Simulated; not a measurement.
**InP: band edges against volume**

How do the gap and the masses of InP follow its volume? The cell was relaxed beforehand at this level; its volume lies 2.3 % over that of the starting entry.

Calculated with an electronic-structure code; DFT r2SCAN, spin-orbit coupling, plane waves, PAW; PAW set soft_1.

The database entry behind the starting cell differs from later determinations by our own check (0.1 to 0.3 % short, probably kX units), so it need not match the best structure at ambient conditions.

## Step 1: The starting structure

The structure is cubic, space group F-43m (No. 216). The conventional cell has a = 5.906 Å, b = 5.906 Å, c = 5.906 Å, α = 90.00°, β = 90.00°, γ = 90.00°. Nearest to In lie 4 P at 2.56 Å. P has 4 In at 2.56 Å nearest. Farther neighbours are not listed.

## Step 2: Tight relaxation

The runs that follow take small differences, which need a base closer to rest than an ordinary relaxation gives.

input.yaml reads:

```yaml
crystal:
  lattice:
    - [0.0, 2.9529188125, 2.9529188125]
    - [2.9529188125, 0.0, 2.9529188125]
    - [2.9529188125, 2.9529188125, 0.0]
  atoms:
    - { symbol: In, position: [0.0, 0.0, 0.0] }
    - { symbol: P, position: [0.75, 0.75, 0.75] }
kpoints:
  mp_grid: { grid: [6, 6, 6] }
hamiltonian:
  xc: r2scan
  pseudopotentials: { kind: paw_fr, paw: { folder: soft_1 } }
scf:
  occupations: { method: fixed }
output:
  forces: true
  stress: true
  eigenvalues: true
magnetization:
  noncollinear: true
  spin_orbit: true
relax:
  adjacent_minimum: "off"
  f_tol: 0.001
  max_steps: 60
  cell: { stress_tol: 0.01 }
```

The run is started by

```bash
$ dft run input.yaml --threads 4 --pin off --max-ram 9216MiB --backend cpu --events-out ev --progress --plain --runs-dir out
```

Numbers of over 12 decimals in the logs are rounded to 6 here.

The program printed:

```text
Engine: dft, x86_64-unknown-linux-gnu
Pseudopotentials: kind: paw_fr
Pseudopotential: In, paw, valence charge 13, recommended cutoff 500 eV (meta_gga), soft_1/In.paw
Pseudopotential: P, paw, valence charge 5, recommended cutoff 500 eV (meta_gga), soft_1/P.paw
Functional definition: r2SCAN
  parameter k0 = 0.174
  parameter k1 = 0.065
  parameter a1 = 4.9479
[...]
F+E_penalty+E_count = -6361.92528883 eV   max|allowed force component| = 8.211e-17 eV/Å   (the final SCF, on the basis selected at the relaxed cell)
  cell:  # Å, volume = 51.4865 Å³
    - [0, 2.952712, 2.952712]
    - [2.952712, 0, 2.952712]
    - [2.952712, 2.952712, 0]
  atoms:
    - { symbol: In, position: [0, 0, 0] }
    - { symbol: P, position: [0.750000, 0.750000, 0.750000] }
[key lines of the parts left out:]
SCF converged after 5 iterations
Magnetization: |M| = 0.0000 μB,  M = (+0.0000, +0.0000, +0.0000) μB
Free energy (F): -6361.925289 eV
Fermi energy:    6.599195 eV
P = ⅓ Tr σ = 0.0028 GPa (0.028 kbar)
```

The job ended after 13 s (4 threads of Intel Xeon at 2.70GHz, shared host; peak memory 0.62 GiB; 44 s of CPU time).

Little changed from the start: no atom moved by 0.005 Å and no cell edge by 0.1 %.

This step gave:

| Quantity | Value |
| --- | --- |
| free energy | -6361.9253 eV |
| pressure | 0.002808 GPa |
| energy per atom | -3180.9626 eV |
| volume per atom | 25.74 Å³/atom |
| VBM k | 0, 0, 0 |
| CBM k | 0, 0, 0 |
| gap on the ground-state mesh | 1.001 eV |
| direct gap on the ground-state mesh | 1.001 eV |

## Step 3: Cell, V/V0 = 1

A single point: the atoms stay put, and the electrons are solved self-consistently.

The unstrained member of the series.

input.yaml, the sections that differ from step 2:

```yaml
crystal:
  lattice:
    - [0.0, 2.9527121374, 2.9527121374]
    - [2.9527121374, 0.0, 2.9527121374]
    - [2.9527121374, 2.9527121374, 0.0]
  atoms:
    - { symbol: In, position: [0.0, 0.0, 0.0] }
    - { symbol: P, position: [0.75, 0.75, 0.75] }
scf:
  occupations: { method: gaussian, width: 0.02 }
# kpoints, hamiltonian, output, magnetization: as in step 2
# relax: removed
```

The program printed:

```text
[...]
Crystal: 2 atoms, lattice volume = 51.486 Å³
Basis set: ecut = 500 eV, 1291 PW (Γ), exchange–correlation on 128×128×128 points (64 copies of the dense FFT grid, shifted against one another)
Bands: 26, of which v1, the nominal top of the filled ones, is band 18 counted from 1 (17 counted from 0)
[...]
k-point 0: bands = [... 14 lower, 6.5992, 6.5992, 6.5992, 6.5992, 7.5999, 7.5999, 10.6872, 10.6872, ... 4 higher]
  k-point 1: bands = [... 14 lower, 6.2255, 6.2255, 6.2982, 6.3109, 8.6639, 8.6639, 11.1936, 11.1936, ... 4 higher]
  k-point 2: bands = [... 14 lower, 5.7391, 5.7391, 5.8332, 5.8443, 8.5249, 8.5249, 11.6633, 11.6633, ... 4 higher]
  k-point 15: bands = [... 14 lower, 3.6741, 3.7485, 3.8039, 3.8483, 10.1021, 10.1601, 10.4784, 10.4895, ... 4 higher]
[key lines of the parts left out:]
SCF converged after 7 iterations
Magnetization: |M| = 0.0000 μB,  M = (+0.0000, +0.0000, +0.0000) μB
Free energy (F): -6361.925289 eV
Fermi energy:    7.099687 eV
P = ⅓ Tr σ = 0.0028 GPa (0.028 kbar)
```

It took 3.7 s on 4 threads; peak memory 0.62 GiB; 12 s of CPU time.

The pressure is 0.00 GPa.

The run ends at a pressure of 0.00 GPa.

## Step 4: Band edges, V/V0 = 1

Central differences along 13 directions give the curvature at each extremum. Two step lengths are used, which the caption names.

input.yaml, the sections that differ from step 3:

```yaml
scf:
  occupations: { method: gaussian, width: 0.01 }
  n_extra_bands: 16
output:
  eigenvalues: true
  eigenstates:
    kpoints:
      - [0.0, 0.0, 0.0]
      - [0.0, 0.00375951, 0.00375951]
      - [0.00375951, 0.0, 0.00375951]
      - [0.00375951, 0.00375951, 0.0]
      - [0.002658375, 0.002658375, 0.00531675]
      - [-0.002658375, 0.002658375, 0.0]
      - [0.002658375, 0.00531675, 0.002658375]
      - [-0.002658375, 0.0, 0.002658375]
      [... 151 more points cut here ...]
checkpoint:
  read: start.run
  write: ck
  compress: false
  write_wavefunctions: false
  write_every: 100000
# crystal, kpoints, hamiltonian, magnetization: as in step 3
```

The program printed:

```text
[...]
Crystal: 2 atoms, lattice volume = 51.486 Å³
Basis set: ecut = 500 eV, 1291 PW (Γ), exchange–correlation on 128×128×128 points (64 copies of the dense FFT grid, shifted against one another)
Bands: 34, of which v1, the nominal top of the filled ones, is band 18 counted from 1 (17 counted from 0)
Symmetry: 24 space group operations + 24 with time reversal
[...]
k-point 0: bands = [... 14 lower, 6.5992, 6.5992, 6.5992, 6.5992, 7.6000, 7.6000, 10.6872, 10.6872, ... 12 higher]
  k-point 1: bands = [... 14 lower, 6.2255, 6.2255, 6.2982, 6.3109, 8.6639, 8.6639, 11.1936, 11.1936, ... 12 higher]
  k-point 2: bands = [... 14 lower, 5.7391, 5.7391, 5.8332, 5.8443, 8.5249, 8.5249, 11.6633, 11.6633, ... 12 higher]
  k-point 15: bands = [... 14 lower, 3.6741, 3.7485, 3.8040, 3.8483, 10.1021, 10.1601, 10.4784, 10.4896, ... 12 higher]
[key lines of the parts left out:]
SCF converged after 2 iterations
Magnetization: |M| = 0.0000 μB,  M = (+0.0000, +0.0000, +0.0000) μB
Free energy (F): -6361.925289 eV
Fermi energy:    7.099601 eV
```

It took 20 s on 4 threads; peak memory 0.74 GiB.

Principal masses from central differences at 0.008 and 0.03 1/Å; none where several bands meet, where no mass tensor could be fitted or where the gap at the point is too small for a parabola. Band extrema:

```csv
band,point,k1,k2,k3,valleys in the zone,degeneracy,E - E_VBM (eV),direct gap there (eV),m1 (m_e),m2 (m_e),m3 (m_e),DOS mass of one valley (m_e),conductivity mass (m_e),non-parabolicity (1/eV)
conduction,Γ,0,0,0,1,2,1.001,1.001,0.0734,0.0734,0.0734,0.0734,0.0734,1.1
conduction,L,0,0,-0.5,4,2,1.766,2.721,0.145,0.145,2.07,0.352,0.21,-
valence,Γ,0,0,0,1,4,0,1.001,-,-,-,-,-,-
```

The gap is 1.001 eV.

## Step 5: Cell, V/V0 = 0.98

The volume is imposed; shape and ions relax where symmetry leaves them free.

The cell differs from the one that the last finished run ended in (a 4.176 → 4.148 Å, b 4.176 → 4.148 Å, c 4.176 → 4.148 Å).

input.yaml, the sections that differ from step 4:

```yaml
crystal:
  lattice:
    - [0.0, 2.9328946803, 2.9328946803]
    - [2.9328946803, 0.0, 2.9328946803]
    - [2.9328946803, 2.9328946803, 0.0]
  atoms:
    - { symbol: In, position: [0.0, 0.0, 0.0] }
    - { symbol: P, position: [0.75, 0.75, 0.75] }
scf:
  occupations: { method: gaussian, width: 0.02 }
output:
  forces: true
  stress: true
  eigenvalues: true
# kpoints, hamiltonian, magnetization: as in step 4
# checkpoint: removed
```

The program printed:

```text
[...]
Crystal: 2 atoms, lattice volume = 50.457 Å³
Basis set: ecut = 500 eV, 1243 PW (Γ), exchange–correlation on 128×128×128 points (64 copies of the dense FFT grid, shifted against one another)
Bands: 26, of which v1, the nominal top of the filled ones, is band 18 counted from 1 (17 counted from 0)
[...]
k-point 0: bands = [... 14 lower, 6.8542, 6.8542, 6.8542, 6.8542, 7.9727, 7.9727, 10.9405, 10.9405, ... 4 higher]
  k-point 1: bands = [... 14 lower, 6.4698, 6.4698, 6.5429, 6.5562, 8.9998, 8.9998, 11.4675, 11.4675, ... 4 higher]
  k-point 2: bands = [... 14 lower, 5.9688, 5.9688, 6.0640, 6.0757, 8.8372, 8.8372, 11.9286, 11.9286, ... 4 higher]
  k-point 15: bands = [... 14 lower, 3.8424, 3.9213, 3.9764, 4.0179, 10.3522, 10.4103, 10.7764, 10.7865, ... 4 higher]
[key lines of the parts left out:]
SCF converged after 7 iterations
Magnetization: |M| = 0.0000 μB,  M = (+0.0000, +0.0000, +0.0000) μB
Free energy (F): -6361.920697 eV
Fermi energy:    7.413572 eV
P = ⅓ Tr σ = 1.4549 GPa (14.549 kbar)
```

The job ended after 4.5 s (4 threads; peak memory 0.61 GiB).

The pressure is 1.45 GPa.

The run ends at a pressure of 1.45 GPa.

## Step 6: Band edges, V/V0 = 0.98

input.yaml, the sections that differ from step 5:

```yaml
scf:
  occupations: { method: gaussian, width: 0.01 }
  n_extra_bands: 16
output:
  eigenvalues: true
  eigenstates:
    kpoints:
      - [0.0, 0.0, 0.0]
      - [0.0, 0.003734277, 0.003734277]
      - [0.003734277, 0.0, 0.003734277]
      - [0.003734277, 0.003734277, 0.0]
      - [0.002640533, 0.002640533, 0.005281066]
      - [-0.002640533, 0.002640533, 0.0]
      - [0.002640533, 0.005281066, 0.002640533]
      - [-0.002640533, 0.0, 0.002640533]
      [... 98 more points cut here ...]
checkpoint:
  read: start.run
  write: ck
  compress: false
  write_wavefunctions: false
  write_every: 100000
# crystal, kpoints, hamiltonian, magnetization: as in step 5
```

The program printed:

```text
[...]
Crystal: 2 atoms, lattice volume = 50.457 Å³
Basis set: ecut = 500 eV, 1243 PW (Γ), exchange–correlation on 128×128×128 points (64 copies of the dense FFT grid, shifted against one another)
Bands: 34, of which v1, the nominal top of the filled ones, is band 18 counted from 1 (17 counted from 0)
Symmetry: 24 space group operations + 24 with time reversal
[...]
k-point 0: bands = [... 14 lower, 6.8542, 6.8542, 6.8542, 6.8542, 7.9727, 7.9727, 10.9405, 10.9405, ... 12 higher]
  k-point 1: bands = [... 14 lower, 6.4698, 6.4698, 6.5429, 6.5563, 8.9999, 8.9999, 11.4675, 11.4675, ... 12 higher]
  k-point 2: bands = [... 14 lower, 5.9689, 5.9689, 6.0640, 6.0757, 8.8372, 8.8372, 11.9286, 11.9286, ... 12 higher]
  k-point 15: bands = [... 14 lower, 3.8424, 3.9213, 3.9764, 4.0179, 10.3522, 10.4104, 10.7764, 10.7865, ... 12 higher]
[key lines of the parts left out:]
SCF converged after 2 iterations
Magnetization: |M| = 0.0000 μB,  M = (+0.0000, +0.0000, +0.0000) μB
Free energy (F): -6361.920697 eV
Fermi energy:    7.413492 eV
```

Wall time 16 s (4 threads); peak memory 0.64 GiB; 62 s of CPU time.

Principal masses from central differences at 0.008 and 0.03 1/Å; none where several bands meet, where no mass tensor could be fitted or where the gap at the point is too small for a parabola. Band extrema:

```csv
band,point,k1,k2,k3,valleys in the zone,degeneracy,E - E_VBM (eV),direct gap there (eV),m1 (m_e),m2 (m_e),m3 (m_e),DOS mass of one valley (m_e),conductivity mass (m_e),non-parabolicity (1/eV)
conduction,Γ,0,0,0,1,2,1.119,1.119,0.0805,0.0805,0.0805,0.0805,0.0805,0.99
valence,Γ,0,0,0,1,4,0,1.119,-,-,-,-,-,-
```

The gap is 1.119 eV, +118 meV against the first member of the series.

## Step 7: Cell, V/V0 = 1.02

The cell differs from the one that the last finished run ended in (a 4.148 → 4.203 Å, b 4.148 → 4.203 Å, c 4.148 → 4.203 Å).

input.yaml, the sections that differ from step 6:

```yaml
crystal:
  lattice:
    - [0.0, 2.9722670923, 2.9722670923]
    - [2.9722670923, 0.0, 2.9722670923]
    - [2.9722670923, 2.9722670923, 0.0]
  atoms:
    - { symbol: In, position: [0.0, 0.0, 0.0] }
    - { symbol: P, position: [0.75, 0.75, 0.75] }
scf:
  occupations: { method: gaussian, width: 0.02 }
output:
  forces: true
  stress: true
  eigenvalues: true
# kpoints, hamiltonian, magnetization: as in step 6
# checkpoint: removed
```

The program printed:

```text
[...]
Crystal: 2 atoms, lattice volume = 52.516 Å³
Basis set: ecut = 500 eV, 1363 PW (Γ), exchange–correlation on 128×128×128 points (64 copies of the dense FFT grid, shifted against one another)
Bands: 26, of which v1, the nominal top of the filled ones, is band 18 counted from 1 (17 counted from 0)
[...]
k-point 0: bands = [... 14 lower, 6.3549, 6.3549, 6.3549, 6.3549, 7.2401, 7.2401, 10.4428, 10.4428, ... 4 higher]
  k-point 1: bands = [... 14 lower, 5.9915, 5.9915, 6.0637, 6.0759, 8.3399, 8.3399, 10.9291, 10.9291, ... 4 higher]
  k-point 2: bands = [... 14 lower, 5.5190, 5.5190, 5.6120, 5.6226, 8.2240, 8.2240, 11.4073, 11.4073, ... 4 higher]
  k-point 15: bands = [... 14 lower, 3.5124, 3.5827, 3.6386, 3.6853, 9.8614, 9.9192, 10.1894, 10.2015, ... 4 higher]
[key lines of the parts left out:]
SCF converged after 7 iterations
Magnetization: |M| = 0.0000 μB,  M = (+0.0000, +0.0000, +0.0000) μB
Free energy (F): -6361.921049 eV
Fermi energy:    6.797675 eV
P = ⅓ Tr σ = -1.2968 GPa (-12.968 kbar)
```

Elapsed: 3.8 s, on 4 threads; peak memory 0.62 GiB.

The pressure is -1.30 GPa.

The run ends at a pressure of -1.30 GPa.

## Step 8: Band edges, V/V0 = 1.02

input.yaml, the sections that differ from step 7:

```yaml
scf:
  occupations: { method: gaussian, width: 0.01 }
  n_extra_bands: 16
output:
  eigenvalues: true
  eigenstates:
    kpoints:
      - [0.0, 0.0, 0.0]
      - [0.0, 0.003784408, 0.003784408]
      - [0.003784408, 0.0, 0.003784408]
      - [0.003784408, 0.003784408, 0.0]
      - [0.002675981, 0.002675981, 0.005351961]
      - [-0.002675981, 0.002675981, 0.0]
      - [0.002675981, 0.005351961, 0.002675981]
      - [-0.002675981, 0.0, 0.002675981]
      [... 98 more points cut here ...]
checkpoint:
  read: start.run
  write: ck
  compress: false
  write_wavefunctions: false
  write_every: 100000
# crystal, kpoints, hamiltonian, magnetization: as in step 7
```

The program printed:

```text
[...]
Crystal: 2 atoms, lattice volume = 52.516 Å³
Basis set: ecut = 500 eV, 1363 PW (Γ), exchange–correlation on 128×128×128 points (64 copies of the dense FFT grid, shifted against one another)
Bands: 34, of which v1, the nominal top of the filled ones, is band 18 counted from 1 (17 counted from 0)
Symmetry: 24 space group operations + 24 with time reversal
[...]
k-point 0: bands = [... 14 lower, 6.3550, 6.3550, 6.3550, 6.3550, 7.2401, 7.2401, 10.4429, 10.4429, ... 12 higher]
  k-point 1: bands = [... 14 lower, 5.9915, 5.9915, 6.0638, 6.0759, 8.3399, 8.3399, 10.9291, 10.9291, ... 12 higher]
  k-point 2: bands = [... 14 lower, 5.5190, 5.5190, 5.6120, 5.6226, 8.2240, 8.2240, 11.4073, 11.4073, ... 12 higher]
  k-point 15: bands = [... 14 lower, 3.5124, 3.5827, 3.6386, 3.6853, 9.8614, 9.9193, 10.1894, 10.2016, ... 12 higher]
[key lines of the parts left out:]
SCF converged after 2 iterations
Magnetization: |M| = 0.0000 μB,  M = (+0.0000, +0.0000, +0.0000) μB
Free energy (F): -6361.921049 eV
Fermi energy:    6.797583 eV
```

Elapsed: 15 s, on 4 threads; peak memory 0.66 GiB; 59 s of CPU time.

Principal masses from central differences at 0.008 and 0.03 1/Å; none where several bands meet, where no mass tensor could be fitted or where the gap at the point is too small for a parabola. Band extrema:

```csv
band,point,k1,k2,k3,valleys in the zone,degeneracy,E - E_VBM (eV),direct gap there (eV),m1 (m_e),m2 (m_e),m3 (m_e),DOS mass of one valley (m_e),conductivity mass (m_e),non-parabolicity (1/eV)
conduction,Γ,0,0,0,1,2,0.8852,0.8852,0.0661,0.0661,0.0661,0.0661,0.0661,1.2
valence,Γ,0,0,0,1,4,0,0.8852,-,-,-,-,-,-
```

The gap is 0.885 eV, -116 meV against the first member of the series.

## Step 9: Cell, V/V0 = 0.96

The cell differs from the one that the last finished run ended in (a 4.203 → 4.119 Å, b 4.203 → 4.119 Å, c 4.203 → 4.119 Å).

input.yaml, the sections that differ from step 8:

```yaml
crystal:
  lattice:
    - [0.0, 2.9128057301, 2.9128057301]
    - [2.9128057301, 0.0, 2.9128057301]
    - [2.9128057301, 2.9128057301, 0.0]
  atoms:
    - { symbol: In, position: [0.0, 0.0, 0.0] }
    - { symbol: P, position: [0.75, 0.75, 0.75] }
scf:
  occupations: { method: gaussian, width: 0.02 }
output:
  forces: true
  stress: true
  eigenvalues: true
# kpoints, hamiltonian, magnetization: as in step 8
# checkpoint: removed
```

The program printed:

```text
[...]
Crystal: 2 atoms, lattice volume = 49.427 Å³
Basis set: ecut = 500 eV, 1243 PW (Γ), exchange–correlation on 128×128×128 points (64 copies of the dense FFT grid, shifted against one another)
Bands: 26, of which v1, the nominal top of the filled ones, is band 18 counted from 1 (17 counted from 0)
[...]
k-point 0: bands = [... 14 lower, 7.1208, 7.1208, 7.1208, 7.1208, 8.3590, 8.3590, 11.2032, 11.2032, ... 4 higher]
  k-point 1: bands = [... 14 lower, 6.7250, 6.7250, 6.7985, 6.8126, 9.3481, 9.3481, 11.7513, 11.7513, ... 4 higher]
  k-point 2: bands = [... 14 lower, 6.2087, 6.2087, 6.3051, 6.3173, 9.1613, 9.1613, 12.2039, 12.2039, ... 4 higher]
  k-point 15: bands = [... 14 lower, 4.0177, 4.1016, 4.1563, 4.1946, 10.6123, 10.6707, 11.0839, 11.0930, ... 4 higher]
[key lines of the parts left out:]
SCF converged after 7 iterations
Magnetization: |M| = 0.0000 μB,  M = (+0.0000, +0.0000, +0.0000) μB
Free energy (F): -6361.906223 eV
Fermi energy:    7.739993 eV
P = ⅓ Tr σ = 3.0769 GPa (30.769 kbar)
```

Elapsed: 4.2 s, on 4 threads; peak memory 0.61 GiB.

The pressure is 3.08 GPa.

The run ends at a pressure of 3.08 GPa.

## Step 10: Band edges, V/V0 = 0.96

input.yaml, the sections that differ from step 9:

```yaml
scf:
  occupations: { method: gaussian, width: 0.01 }
  n_extra_bands: 16
output:
  eigenvalues: true
  eigenstates:
    kpoints:
      - [0.0, 0.0, 0.0]
      - [0.0, 0.003708699, 0.003708699]
      - [0.003708699, 0.0, 0.003708699]
      - [0.003708699, 0.003708699, 0.0]
      - [0.002622447, 0.002622447, 0.005244893]
      - [-0.002622447, 0.002622447, 0.0]
      - [0.002622447, 0.005244893, 0.002622447]
      - [-0.002622447, 0.0, 0.002622447]
      [... 98 more points cut here ...]
checkpoint:
  read: start.run
  write: ck
  compress: false
  write_wavefunctions: false
  write_every: 100000
# crystal, kpoints, hamiltonian, magnetization: as in step 9
```

The program printed:

```text
[...]
Crystal: 2 atoms, lattice volume = 49.427 Å³
Basis set: ecut = 500 eV, 1243 PW (Γ), exchange–correlation on 128×128×128 points (64 copies of the dense FFT grid, shifted against one another)
Bands: 34, of which v1, the nominal top of the filled ones, is band 18 counted from 1 (17 counted from 0)
Symmetry: 24 space group operations + 24 with time reversal
[...]
k-point 0: bands = [... 14 lower, 7.1208, 7.1208, 7.1208, 7.1208, 8.3590, 8.3590, 11.2033, 11.2033, ... 12 higher]
  k-point 1: bands = [... 14 lower, 6.7250, 6.7250, 6.7985, 6.8126, 9.3481, 9.3481, 11.7513, 11.7513, ... 12 higher]
  k-point 2: bands = [... 14 lower, 6.2087, 6.2087, 6.3051, 6.3173, 9.1614, 9.1614, 12.2039, 12.2039, ... 12 higher]
  k-point 15: bands = [... 14 lower, 4.0177, 4.1017, 4.1564, 4.1946, 10.6123, 10.6707, 11.0839, 11.0930, ... 12 higher]
[key lines of the parts left out:]
SCF converged after 2 iterations
Magnetization: |M| = 0.0000 μB,  M = (+0.0000, +0.0000, +0.0000) μB
Free energy (F): -6361.906223 eV
Fermi energy:    7.739919 eV
```

It took 17 s on 4 threads; peak memory 0.64 GiB.

Principal masses from central differences at 0.008 and 0.03 1/Å; none where several bands meet, where no mass tensor could be fitted or where the gap at the point is too small for a parabola. Band extrema:

```csv
band,point,k1,k2,k3,valleys in the zone,degeneracy,E - E_VBM (eV),direct gap there (eV),m1 (m_e),m2 (m_e),m3 (m_e),DOS mass of one valley (m_e),conductivity mass (m_e),non-parabolicity (1/eV)
conduction,Γ,0,0,0,1,2,1.238,1.238,0.0876,0.0876,0.0876,0.0876,0.0876,0.92
valence,Γ,0,0,0,1,4,0,1.238,-,-,-,-,-,-
```

The gap is 1.238 eV, +237 meV against the first member of the series.

(Continued in part 2 of 3.)

[Launcher and loader lines and one remark on files are left out of these logs.]

[Logs are printed without paths, hosts, clocks, repeated set-up lines and the standing remarks that a program may print on its own settings, such as how far it seeks lower states.]

[Hosts, paths, dates, database ids (printed as entryN), source tags and the programs' standing remarks are cut or masked in the printed files.]
